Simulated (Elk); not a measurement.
# Second-order optical response of BeSe

Aim: the second-order susceptibility of BeSe, which has no centre of inversion. The cell comes from an older database entry, whose edges can differ from later determinations, mostly by under a per cent.

Calculated with Elk 11.2.3 (patched build); DFT, PBE, all-electron APW+lo, Dirac cores, scalar-relativistic bands, independent-particle optical response without local fields.

The database entry behind the starting cell differs from later determinations by our own check (about 1.3 % short), so it need not match the best structure at ambient conditions.

### 1. The starting structure

Symmetry: F-43m, No. 216, cubic system. Conventional cell: a = 5.070 Å, b = 5.070 Å, c = 5.070 Å, α = 90.00°, β = 90.00°, γ = 90.00°. Se has 4 Be at 2.20 Å nearest. Be has 4 Se at 2.20 Å nearest. Farther neighbours and most contacts between anions are not listed.

Coordinates:

```cif
data_structure
_symmetry_space_group_name_H-M 'F-43m'
_symmetry_Int_Tables_number 216
_cell_length_a 5.0700
_cell_length_b 5.0700
_cell_length_c 5.0700
_cell_angle_alpha 90.000
_cell_angle_beta 90.000
_cell_angle_gamma 90.000
_cell_volume 130.32
loop_
_atom_site_label
_atom_site_type_symbol
_atom_site_symmetry_multiplicity
_atom_site_Wyckoff_symbol
_atom_site_fract_x
_atom_site_fract_y
_atom_site_fract_z
_atom_site_occupancy
Se1 Se 4 c 0.25000 0.25000 0.25000 1
Be1 Be 4 a 0.00000 0.00000 0.00000 1
```

### 2. Ground state

The self-consistent density comes first; it also tells whether there is a gap, which decides the occupations and the need for a Drude term.

This step: DFT, PBE, all-electron APW+lo, Dirac cores, scalar-relativistic bands, ground state (Elk 11.2.3 (patched build)).

File elk.in:

```
tasks
  0
  120

xctype
  20

nempty
  14

lorbcnd
  .true.

rgkmax
  7.0

swidth
  0.0018375

maxscl
  100

epsengy
  1e-05

sppath
  './'

avec
  0.000000000000 4.790455725926 4.790455725926
  4.790455725926 0.000000000000 4.790455725926
  4.790455725926 4.790455725926 0.000000000000

atoms
  2
  'Se.in'
  1
  0.750000000000 0.750000000000 0.750000000000   0.000 0.000 0.000
  'Be.in'
  1
  0.000000000000 0.000000000000 0.000000000000   0.000 0.000 0.000

ngridk
  12 12 12
```

Launch:

```console
> OMP_NUM_THREADS=4 elk
```

Numbers of over 12 decimals in the logs are rounded to 6 here.

The program printed:

```text
┌─────────────────────────┐
│ Elk code version 11.2.3 │
└─────────────────────────┘

All units are atomic (Hartree, Bohr, etc.)

┌─────────────────────────────────────────────────┐
│ Ground-state run starting from atomic densities │
└─────────────────────────────────────────────────┘

Lattice vectors :
   0.000000000       4.790455726       4.790455726
   4.790455726       0.000000000       4.790455726
   4.790455726       4.790455726       0.000000000

Reciprocal lattice vectors :
 -0.6558024608      0.6558024608      0.6558024608
[...]
interstitial                :    2.689747515
 muffin-tins (core leakage)
  species : 1 (Se)
   atom 1                    :    32.55025581     (  0.8670385632E-04)
  species : 2 (Be)
   atom 1                    :    2.759996671     (  0.1434215273E-02)
 total in muffin-tins        :    35.31025249
 total calculated charge     :    37.99850430
 total charge                :    38.00000000
 error                       :   0.1495703507E-02

┌──────────────────────────────┐
│ Self-consistent loop stopped │
└──────────────────────────────┘

Warning : core states of species 2 leak from the muffin-tin :   0.1434215273E-02

Wrote STATE.OUT
[key lines of the parts left out:]
total energy                :     -2445.0638135298
```

Elapsed: 21 s, on 4 threads of Arm Neoverse V1, shared host; peak memory 0.09 GiB; 76 s of CPU time.

Read-outs, printed or worked out from the files:

```
total energy           : -2445 Ha
Fermi energy           : 5.783 eV
DOS at the Fermi level : 2.01e-9 states/eV/cell
gap on the k-mesh      : 2.536 eV
direct gap on the mesh : 4.698 eV
```

There is a gap, 2.54 eV on this mesh (points off the mesh can give less).

### 3. Independent particles

The spectrum is a sum over vertical transitions between filled and empty bands at the fixed density, so many empty bands are needed.

This step: DFT, PBE, all-electron APW+lo, Dirac cores, scalar-relativistic bands, independent-particle optical response without local fields (Elk 11.2.3 (patched build)).

Edit elk.in of step 2 so:

```diff
@@ -1,4 +1,6 @@
 tasks
-  0
-  120
+  121
+
+optcomp
+  1 1
 
@@ -17,9 +19,7 @@
 swidth
-  0.0018375
+  0.0055124
 
-maxscl
-  100
-
-epsengy
-  1e-05
+wplot
+  400 100 0
+  0.0 0.80849
```

Launch:

```console
> OMP_NUM_THREADS=4 elk
```

The program printed:

```text
┌─────────────────────────────────┐
│ Elk code version 11.2.3 started │
└─────────────────────────────────┘

Info(readinput): the functional depends on the density's gradient
 muffin-tin radial points multiplied by    2.00000
 (not where nrmtscf is given)

┌────────────────────┐
│ Current task : 121 │
└────────────────────┘
Info(checkmt): changed muffin-tin radius of species 1 (Se) from   2.4000 to   2.3421
Info(checkmt): changed muffin-tin radius of species 2 (Be) from   1.8000 to   1.7566

Info(findsymcrys): atomic basis shift (lattice) :
  0.2500000000      0.2500000000      0.2500000000
See GEOMETRY.OUT for new atomic positions

Info(dielectric):
 dielectric tensor written to EPSILON_ij.OUT
 optical conductivity written to SIGMA_ij.OUT
 for components
  i = 1, j = 1

┌──────────────────┐
│ Elk code stopped │
└──────────────────┘
```

The job ended after 2.2 s (4 threads; peak memory 0.04 GiB; 8.6 s of CPU time).

Read-outs, printed or worked out from the files:

- electronic dielectric constant ε∞, mean over x, y and z (by symmetry where fewer were run): 6.494
- main peak of Im epsilon, first axis: 6.257 eV

Values under the direct gap are tails of Lorentzian lines. Im ε, E ∥ x against photon energy; read off at these points:

| photon energy (eV) | Im ε, E ∥ x |
| --- | --- |
| 0.0 | 0 |
| 1.0 | 0.0387 |
| 2.0 | 0.0913 |
| 3.0 | 0.190 |
| 4.0 | 0.480 |
| 5.0 | 4.61 |
| 6.0 | 18.9 |
| 6.3 | 20.8 |
| 7.0 | 16.1 |
| 8.0 | 6.76 |
| 9.0 | 5.50 |
| 10.0 | 2.05 |
| 11.0 | 2.65 |
| 12.0 | 1.39 |
| 13.0 | 1.36 |
| 14.0 | 0.812 |
| 15.0 | 0.772 |
| 16.0 | 0.585 |
| 17.0 | 0.453 |
| 18.0 | 0.413 |
| 19.0 | 0.438 |
| 20.0 | 0.287 |
| 21.0 | 0.206 |

The Im ε, E ∥ x has its highest peak at 6.27 eV. 

### 4. Second-harmonic generation

χ(2) couples two photons to one and vanishes in a crystal with a centre of inversion.

This step: DFT, PBE, all-electron APW+lo, Dirac cores, scalar-relativistic bands, independent-particle second-harmonic generation (Elk 11.2.3 (patched build)).

Edit elk.in of step 3 so:

```diff
@@ -1,6 +1,6 @@
 tasks
-  121
+  125
 
 optcomp
-  1 1
+  1 2 3
 
@@ -19,7 +19,7 @@
 swidth
-  0.0055124
+  0.0018375
 
 wplot
-  400 100 0
-  0.0 0.80849
+  240 100 0
+  0.0 0.2205
```

Launch:

```console
> OMP_NUM_THREADS=4 elk
```

The program printed:

```text
┌─────────────────────────────────┐
│ Elk code version 11.2.3 started │
└─────────────────────────────────┘

Info(readinput): the functional depends on the density's gradient
 muffin-tin radial points multiplied by    2.00000
 (not where nrmtscf is given)

┌────────────────────┐
│ Current task : 125 │
└────────────────────┘
Info(checkmt): changed muffin-tin radius of species 1 (Se) from   2.4000 to   2.3421
Info(checkmt): changed muffin-tin radius of species 2 (Be) from   1.8000 to   1.7566

Info(findsymcrys): atomic basis shift (lattice) :
  0.2500000000      0.2500000000      0.2500000000
See GEOMETRY.OUT for new atomic positions

Info(nonlinopt):
 Following the convention in Phys. Rev. B 48, 11705 (1993) and
 Phys. Rev. B 53, 10751 (1996), the second-order response
 functions χ_II(-2ω;ω,ω), η_II(-2ω;ω,ω) and i/2ω σ_II(-2ω;ω,ω)
 were written to the files CHI_II_2WWW_abc.OUT,
 ETA_II_2WWW_abc.OUT and SIGMA_II_2WWW_abc.OUT, respectively

 The total second-order response function χ(-2ω;ω,ω) was
 written to the file CHI_2WWW_abc.OUT

 This was done for Cartesian components :
  a = 1, b = 2, c = 3

┌──────────────────┐
│ Elk code stopped │
└──────────────────┘
```

It took 2.4 s on 4 threads; peak memory 0.04 GiB; 9.4 s of CPU time.

Numbers from this step:

| Item | Value |
| --- | --- |
| largest chi(2) component at low energy | 7.211 pm/V |
| largest chi(2) at a resonance | 265.0 pm/V |

|χ(2)(−2ω;ω,ω)|, xyz against pump photon energy:

pump photon energy (eV), |χ(2)(−2ω;ω,ω)|, xyz (pm/V) and a bar:
```
      0.2          7 
      0.4          7 
      0.6          7 
      0.8          8 
      1.0          8 
      1.2          8 
      1.4          8 
      1.6          8 
      1.8          8 
      2.0          6 
      2.2          5 
      2.4         63 #######
      2.6        123 ##############
      2.8        168 ####################
      3.0        123 ##############
      3.2        131 ###############
      3.4        105 ############
      3.6        253 ##############################
      3.8        145 #################
      4.0         98 ###########
      4.2         65 #######
      4.4         44 #####
      4.6         44 #####
      4.8         66 #######
      5.0         75 #########
      5.2         88 ##########
      5.4         68 ########
      5.6         48 #####
      5.8        120 ##############
```

### 5. Summary of results

```
electronic dielectric constant ε∞, mean over x, y and z (by symmetry where fewer were run) (independent particles) : 6.49
main peak of Im epsilon, first axis                                                                                : 6.26 eV
largest chi(2) component at low energy (second-harmonic generation, xyz)                                           : 7.21 pm/V
```

In words: The largest component at low energy is 7.21 pm/V; the highest resonance of the components run reaches 265 pm/V on the program's fine grid, a height that hangs on mesh and broadening. Excitons and phonon-assisted transitions are missing, and so are local fields; PBE gaps are as a rule too small, which pulls the onset down and ε∞ up. The sum runs over mesh points, so small or evenly spaced maxima can still be ripples of the mesh. These are independent-particle sums without local fields or excitons, and a gap that is too small makes χ(2) too large.

[Machine, clock and banner lines and Python warnings are left out of the logs.]

[Logs are printed without paths, hosts, clocks, repeated set-up lines and the standing remarks that a program may print on its own settings, such as how far it seeks lower states.]

[Hosts, paths, dates, database ids (printed as entryN), source tags and the programs' standing remarks are cut or masked in the printed files.]
